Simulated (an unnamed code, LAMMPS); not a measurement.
## Molecular dynamics of amorphous Hg32S32 (64 atoms)

Wanted: a short trajectory of amorphous Hg32S32 (64 atoms) with its pair distributions.

Program: the unnamed code. Level of theory: Kohn-Sham DFT, PBE, PAW (set soft_2, large core), plane waves. Results are calculated unless marked as measured.

## 1. Starting point

The cell holds 64 atoms: 32 Hg and 32 S. Its edges and angles: a = 11.813 Å, b = 11.813 Å, c = 11.813 Å, α = 90.0°, β = 90.0°, γ = 90.0°. 64 atoms (32 Hg, 32 S) placed at random at 7.5 g/cm³, melted at 2500 K for 10 ps at fixed volume with the Stillinger-Weber II-VI potential (Zhou et al., Phys. Rev. B 88, 085309 (2013)). Quenched from 2500 K to 500 K at 20 K/ps and fixed volume, held 5 ps.

Before any run, some limits are plain. The quench rate of 20 K/ps is many orders above laboratory rates, so the cell is likely richer in defects and strain than a real sample. The starting topology of bonds comes from the classical model. Only the Γ point is sampled, in a cell whose shortest periodic width is 12 Å. No spin–orbit coupling is included, so levels derived from the heavy atoms are approximate.

## 2. Single point at the start

A single point comes first, to see the forces before anything moves.

File input.yaml:

```yaml
crystal:
  lattice:
    - [11.8127, 0.0, 0.0]
    - [0.0, 11.8127, 0.0]
    - [0.0, 0.0, 11.8127]
  atoms:
    - { symbol: Hg, position: [0.86208, 0.0767, 0.33208] }
    - { symbol: Hg, position: [0.9673, 0.05819, 0.65629] }
    - { symbol: Hg, position: [0.42733, 0.10935, 0.84064] }
    - { symbol: Hg, position: [0.72626, 0.42413, 0.3085] }
    [... 54 atom lines left out ...]
    - { symbol: S, position: [0.48592, 0.97716, 0.46706] }
    - { symbol: S, position: [0.70865, 0.57154, 0.14809] }
    - { symbol: S, position: [0.16956, 0.36525, 0.35874] }
    - { symbol: S, position: [0.29715, 0.15544, 0.28905] }
    - { symbol: S, position: [0.34676, 0.57091, 0.63491] }
    - { symbol: S, position: [0.86909, 0.52156, 0.4352] }
kpoints:
  mp_grid: { grid: [1, 1, 1] }
hamiltonian:
  xc: pbe
  pseudopotentials: { kind: paw, core: large }
scf:
  occupations: { method: gaussian, width: 0.025 }
output:
  forces: true
  stress: true
```

Command:

```
> dft run input.yaml --threads 4 --pin off --max-ram 8192MiB --backend cpu --events-out ev --progress --plain --runs-dir out
```

The job ended after 17 s (4 threads of Arm Neoverse V2, shared host; peak memory 1.8 GiB; 67 s of CPU time).

The program notes that potentials were chosen by core size.

The run gave:

```yaml
free_energy: -381134.6930 eV
free_energy_per_atom: -5955.2296 eV/atom
scf_cycles: 20
pressure: 0.07834 GPa
r_m_s_force_component: 0.4308 eV/Å
longest_force: 1.354 eV/Å
fermi_energy: 6.768 eV
```

The r.m.s. force component of 0.43 eV/Å and the pressure of 0.078 GPa set the starting point.

Length of the force by element:

```tsv
element	coordination	atoms	mean length of the force (eV/Å)	spread	least	most
Hg	all	32	0.584	0.223	0.211	0.993
S	all	32	0.816	0.24	0.409	1.35
```

## 3. Dynamics started at 400 K

Without a thermostat the total energy must stay constant, which tests forces and time step. The time step is 2.0 fs.

Edit input.yaml of step 2 so:

```diff
@@ -17 +17,8 @@
   stress: true
+md:
+  timestep: 2.0
+  n_steps: 126
+  ensemble: nve
+  temperature: 400
+  initial_velocities: maxwell_boltzmann
+  seed: 654
```

Elapsed: 18 min, on 4 threads; peak memory 2 GiB.

The program notes that the SCF threshold is loose for the stress and it switched symmetry off.

The trajectory, sampled:

```tsv
time (fs)	T (K)	potential (meV/atom)	conserved (meV/atom)
0.0	400	0.0	0.00
16.0	454	-6.9	0.00
34.0	645	-31.2	-0.02
50.0	816	-52.9	-0.03
68.0	951	-70.3	-0.17
84.0	891	-62.7	-0.16
100.0	911	-65.1	-0.07
118.0	809	-52.1	-0.07
134.0	761	-45.9	-0.02
152.0	855	-57.9	-0.03
168.0	993	-75.5	-0.06
184.0	958	-71.0	-0.02
202.0	927	-67.1	-0.05
218.0	904	-64.2	-0.04
236.0	941	-68.8	-0.03
252.0	984	-74.4	-0.05
```

Mean square displacement from the first frame to the last: Hg 0.30 Å², S 0.71 Å².

The mean square displacement by time lag:

```tsv
time lag (fs)	Hg (Å²)	S (Å²)
2.0	3.4e-5	3.0e-4
6.0	3.1e-4	0.00268
12.0	0.00124	0.0106
16.0	0.00219	0.0186
22.0	0.00413	0.0344
26.0	0.00574	0.0470
32.0	0.00864	0.0685
38.0	0.0121	0.0924
42.0	0.0146	0.109
48.0	0.0189	0.135
52.0	0.0220	0.152
58.0	0.0271	0.178
64.0	0.0325	0.203
68.0	0.0364	0.218
74.0	0.0425	0.240
78.0	0.0468	0.254
84.0	0.0534	0.273
88.0	0.0580	0.285
94.0	0.0652	0.302
100.0	0.0726	0.318
104.0	0.0776	0.328
110.0	0.0854	0.343
114.0	0.0906	0.353
120.0	0.0987	0.368
126.0	0.107	0.383
```

Over the second half of 252 fs the temperature averages 910 K, rising from about 800 to 947 K (means over the first and last quarter of that half). The conserved energy stays within 0.23 meV/atom. From first frame to last S has the largest mean square displacement, 0.71 Å² at the end; the farthest move is 2.55 Å. The mean temperature of 910 K lies well off the 400 K of the input: without a thermostat, the energy that the start releases heats the cell. The count of bonds goes from 125 in the first frame to 113 in the last, by one set of cutoffs: 19 pairs passed out of them and 7 came within. The run spans 0.25 ps, too short for its means to be equilibrium values.

## 4. Distances and neighbours late in the run

The g(r) is a mean over the second half; what follows it is taken at the last frame.

Bonds before and after, by the cutoffs listed below:

```tsv
pair	bonds before	bonds after	mean before (Å)	mean after (Å)	spread before (Å)	spread after (Å)
Hg-S	125	112	2.706	2.647	0.155	0.206
```

Density 7.50 g/cm³, 25.76 Å³ an atom.

Mean of 14 frames. g(r), total and by pair (bins of 0.1 Å):

```tsv
r (Å)	total	Hg-Hg	Hg-S	S-S
1.85	0.01	0.00	0.00	0.05
1.95	0.02	0.00	0.00	0.09
2.05	0.03	0.00	0.00	0.13
2.15	0.04	0.00	0.04	0.08
2.25	0.21	0.00	0.29	0.25
2.35	1.14	0.00	2.16	0.26
2.45	2.39	0.12	4.62	0.21
2.55	2.34	0.03	4.64	0.06
2.65	1.70	0.05	3.35	0.05
2.75	1.22	0.02	2.39	0.07
2.85	0.87	0.05	1.62	0.20
2.95	0.52	0.21	0.86	0.15
3.05	0.44	0.18	0.72	0.15
3.15	0.69	0.44	0.76	0.81
3.25	0.76	0.97	0.69	0.69
3.35	0.81	1.37	0.56	0.76
3.45	0.91	1.41	0.64	0.95
3.55	0.98	1.84	0.64	0.80
3.65	1.00	2.04	0.52	0.95
3.75	1.17	1.39	0.80	1.70
3.85	1.13	1.73	0.82	1.16
3.95	1.25	1.99	0.64	1.72
4.05	1.16	1.55	0.78	1.53
4.15	1.29	1.58	0.72	2.15
4.25	1.27	1.37	0.68	2.36
4.35	1.26	1.41	0.81	2.00
4.45	1.31	1.39	0.92	2.03
4.55	1.11	1.24	0.81	1.57
4.65	1.20	1.36	0.99	1.47
4.75	0.99	0.99	0.82	1.31
4.85	0.91	0.87	0.82	1.12
4.95	0.86	0.61	0.99	0.87
5.05	0.85	0.69	0.95	0.82
5.15	1.00	0.66	1.25	0.85
5.25	0.82	0.76	0.99	0.53
5.35	0.80	0.88	0.88	0.58
5.45	0.78	0.69	0.96	0.50
5.55	0.81	0.65	1.05	0.49
5.65	0.80	0.72	0.97	0.56
5.75	0.96	0.77	1.26	0.54
5.85	0.85	0.52	1.19	0.51
```

Bonds by pair of elements; cutoffs follow the first minimum of g(r), held within bounds set by covalent radii, and pairs that aren't listed don't count as bonded:

```tsv
pair A-B	cutoff (Å)	bonds	mean length (Å)	spread (Å)	shortest (Å)	B about A	A about B
Hg-S	3.15	112	2.65	0.206	2.27	3.5	3.5
S-S	2.37	1	2.04	0	2.04	0.062	0.062
```

How many atoms have how many bonded neighbours:

```tsv
element	mean	2	3	4	5
Hg	3.5	3	12	15	2
S	3.56	1	13	17	1
```

Bond angles, per cent of each kind in bins of 5°:

```tsv
angle (°)	S-Hg-S	Hg-S-Hg
60–65	0.7	0.0
65–70	1.3	1.3
70–75	0.0	3.4
75–80	3.4	4.7
80–85	5.4	6.0
85–90	5.4	8.7
90–95	7.4	6.7
95–100	9.4	10.7
100–105	10.7	14.1
105–110	12.8	7.4
110–115	7.4	5.4
115–120	8.1	5.4
120–125	7.4	4.7
125–130	4.7	4.0
130–135	4.0	8.1
135–140	3.4	2.7
140–145	2.0	2.0
145–150	1.3	0.7
150–155	2.7	0.7
155–160	1.3	2.0
160–165	0.0	0.0
165–170	1.3	0.0
170–175	0.0	0.7
175–180	0.0	0.7
```

Bond angles (no mean is given where the spread exceeds 20°):

```tsv
angle	count	mean (°)	spread (°)
S-Hg-S	149	-	-
Hg-S-Hg	149	-	-
Hg-S-S	3	95.7	6.9
```

Bond length by coordination (bonds to H left out):

```tsv
element	coordination	atoms	mean bond length (Å)
Hg	2	3	2.56
Hg	3	12	2.59
Hg	4	15	2.68
Hg	5	2	2.70
S	2	1	2.30
S	3	13	2.63
S	4	17	2.64
S	5	1	2.73
```

Rings of the network by King's shortest-path rule, up to 12 atoms, one path for each pair of neighbours; H, halogens, alkali and alkaline-earth atoms are left out, and the last column divides by all other atoms, bonded or not:

```tsv
ring size (atoms)	rings	per network atom
4	6	0.094
5	1	0.016
6	41	0.641
7	2	0.031
8	38	0.594
9	1	0.016
10	16	0.25
```

With the cutoffs above, 47 % of Hg atoms have 4 and 53 % of S atoms have 4 bonded neighbours. Bonds at Hg atoms with 2 neighbours average 2.56 Å, against 2.68 Å at those with 4. Rings of 6 atoms are the most common (39 % of those counted); sizes run from 4 to 10.

## 5. Single point at the last frame

The last frame is solved again with fuller output, to read the electronic structure of a thermally displaced geometry.

File input.yaml:

```yaml
crystal:
  lattice:
    - [11.8127, 0.0, 0.0]
    - [0.0, 11.8127, 0.0]
    - [0.0, 0.0, 11.8127]
  atoms:
    - { symbol: Hg, position: [0.87306, 0.0635, 0.29609] }
    - { symbol: Hg, position: [0.96669, 0.0716, 0.64544] }
    - { symbol: Hg, position: [0.40803, 0.11007, 0.83125] }
    - { symbol: Hg, position: [0.73122, 0.43546, 0.33974] }
    [... 54 atom lines left out ...]
    - { symbol: S, position: [0.61415, 0.0705, 0.32081] }
    - { symbol: S, position: [0.71315, 0.59577, 0.19536] }
    - { symbol: S, position: [0.16492, 0.34888, 0.35219] }
    - { symbol: S, position: [0.3141, 0.12192, 0.2786] }
    - { symbol: S, position: [0.33185, 0.57561, 0.63833] }
    - { symbol: S, position: [0.91665, 0.54677, 0.41847] }
kpoints:
  mp_grid: { grid: [1, 1, 1] }
hamiltonian:
  xc: pbe
  pseudopotentials: { kind: paw, core: large }
scf:
  occupations: { method: gaussian, width: 0.025 }
output:
  forces: true
  stress: true
  populations: intrinsic
  dos:
    method: { smearing: { sigma: 0.1 } }
    de: 0.1
    projected: { site_lists: { Hg: [Hg], S: [S] } }
  eigenvalues: true
  write_density: true
  write_potential: true
  volumetric_format: npy
```

Wall time 24 s (4 threads); peak memory 1.9 GiB; 92 s of CPU time.

The run gave:

```
free energy                                      : -381139.4545 eV
free energy per atom                             : -5955.3040 eV/atom
SCF cycles                                       : 13
pressure                                         : 2.14 GPa
r.m.s. force component                           : 0.5701 eV/Å
longest force                                    : 2.24 eV/Å
Fermi energy                                     : 6.768 eV
gap (highest filled to lowest empty level) : 0.401 eV
```

Neighbours are counted within 3.15 Å (Hg-S), 2.37 Å (S-S), the cutoffs taken from the dynamics.

Length of the force by element and coordination:

```tsv
element	coordination	atoms	mean length of the force (eV/Å)	spread	least	most
Hg	all	32	0.769	0.452	0.151	2.24
Hg	2	3	0.791	0.227	0.538	1.09
Hg	3	12	0.917	0.614	0.151	2.24
Hg	4	15	0.623	0.284	0.173	1.24
Hg	5	2	0.945	0.0785	0.866	1.02
S	all	32	1.000	0.393	0.258	2.08
S	2	1	0.883	0	0.883	0.883
S	3	13	0.996	0.397	0.365	1.74
S	4	17	1.05	0.367	0.341	2.08
S	5	1	0.258	0	0.258	0.258
```

Intrinsic-atomic-orbital charges by element and coordination:

```tsv
element	coordination	atoms	mean charge (e)	spread	least	most
Hg	all	32	0.938	0.140	0.339	1.08
Hg	2	3	0.813	0.171	0.574	0.965
Hg	3	12	0.910	0.181	0.339	1.06
Hg	4	15	0.974	0.0627	0.863	1.08
Hg	5	2	1.01	0.0343	0.981	1.05
S	all	32	-0.938	0.151	-1.17	-0.450
S	2	1	-0.548	0	-0.548	-0.548
S	3	13	-0.903	0.167	-1.03	-0.450
S	4	17	-0.984	0.0977	-1.17	-0.666
S	5	1	-0.987	0	-0.987	-0.987
```

States in the cell by windows of 1 eV, zero at the Fermi level; the larger projections on atomic orbitals stand beside the total:

```tsv
from (eV)	to (eV)	total	Hg d	S p	Hg s	S s
-16	-15	2.0	0.0	0.2	0.1	1.6
-15	-14	3.1	0.1	0.1	0.3	2.5
-14	-13	20.5	1.5	0.2	2.0	16.7
-13	-12	29.4	1.9	0.4	1.8	25.2
-12	-11	7.6	0.5	0.2	0.3	6.6
-11	-10	1.5	0.1	0.2	0.0	1.2
-10	-9	0.0	0.0	0.0	0.0	0.0
-9	-8	7.5	5.5	1.5	0.3	0.1
-8	-7	100.1	84.6	11.9	2.4	0.9
-7	-6	203.9	190.9	8.2	2.5	2.0
-6	-5	25.4	13.1	6.2	4.8	1.1
-5	-4	35.3	7.0	15.8	10.4	1.7
-4	-3	26.2	3.1	17.0	4.5	0.9
-3	-2	40.6	3.7	33.0	2.0	0.5
-2	-1	45.3	3.8	37.7	1.8	0.5
-1	0	27.6	1.9	22.5	1.8	0.4
0	1	16.3	0.4	8.2	5.8	0.5
1	2	24.3	0.5	10.2	9.7	0.6
2	3	20.1	0.3	7.6	7.6	0.4
3	4	26.2	0.2	4.0	2.4	0.2
4	5	27.6	0.1	1.5	0.8	0.1
```

The levels nearest the highest filled one (over half full), pooled over k-points and spins:

```tsv
level less the highest filled one (eV)	occupation
-0.381	2
-0.350	2
-0.284	2
-0.198	2
-0.0567	2
0	2
0.401	0
0.417	0
0.779	0
0.868	0
0.971	0
1.05	0
```

Mean intrinsic-atomic-orbital charges: Hg +0.94, S -0.94 e. The largest share in the top eV of filled states is S p (85 % of the projected weight), and in the lowest eV of empty states S p (53 % of the projected weight).

## 6. Outcome

```yaml
mean_temperature_second_half: 910.2 K
temperature_swing_second_half: 72.78 K
mean_pressure_second_half: 3.103 GPa
slope_of_the_conserved_energy_against_time_by_least_squares: -0.0503 meV/atom/ps
free_energy_per_atom: -5955.3040 eV/atom
pressure: 2.14 GPa
r_m_s_force_component: 0.5701 eV/Å
spacing_of_highest_filled_and_lowest_empty_level: 0.401 eV
wall_time_of_the_3_dft_runs: 18 min
```

**Reading.** Over the second half of 252 fs the temperature averages 910 K, rising from about 800 to 947 K (means over the first and last quarter of that half). The conserved energy stays within 0.23 meV/atom. The mean temperature of 910 K lies well off the 400 K of the input: without a thermostat, the energy that the start releases heats the cell. The count of bonds goes from 125 in the first frame to 113 in the last, by one set of cutoffs: 19 pairs passed out of them and 7 came within. The run spans 0.25 ps, too short for its means to be equilibrium values. With the cutoffs above, 47 % of Hg atoms have 4 and 53 % of S atoms have 4 bonded neighbours. Between filled and empty levels lie 0.401 eV (at Γ alone); a semilocal functional tends to put such gaps too low. In a disordered cell it changes from sample to sample, and tail or defect levels can set it.

Caveats: The starting topology of bonds comes from the classical model; in DFT 19 of its 125 bonded pairs passed out of the cutoffs and 7 came within them. The pressure of 2.1 GPa is that of one thermal frame at a volume set beforehand, without the kinetic term.

[Logs are printed without paths, hosts, clocks, repeated set-up lines and the standing remarks that a program may print on its own settings, such as how far it seeks lower states.]

[Hosts, paths, dates, database ids (printed as entryN), source tags and the programs' standing remarks are cut or masked in the printed files.]
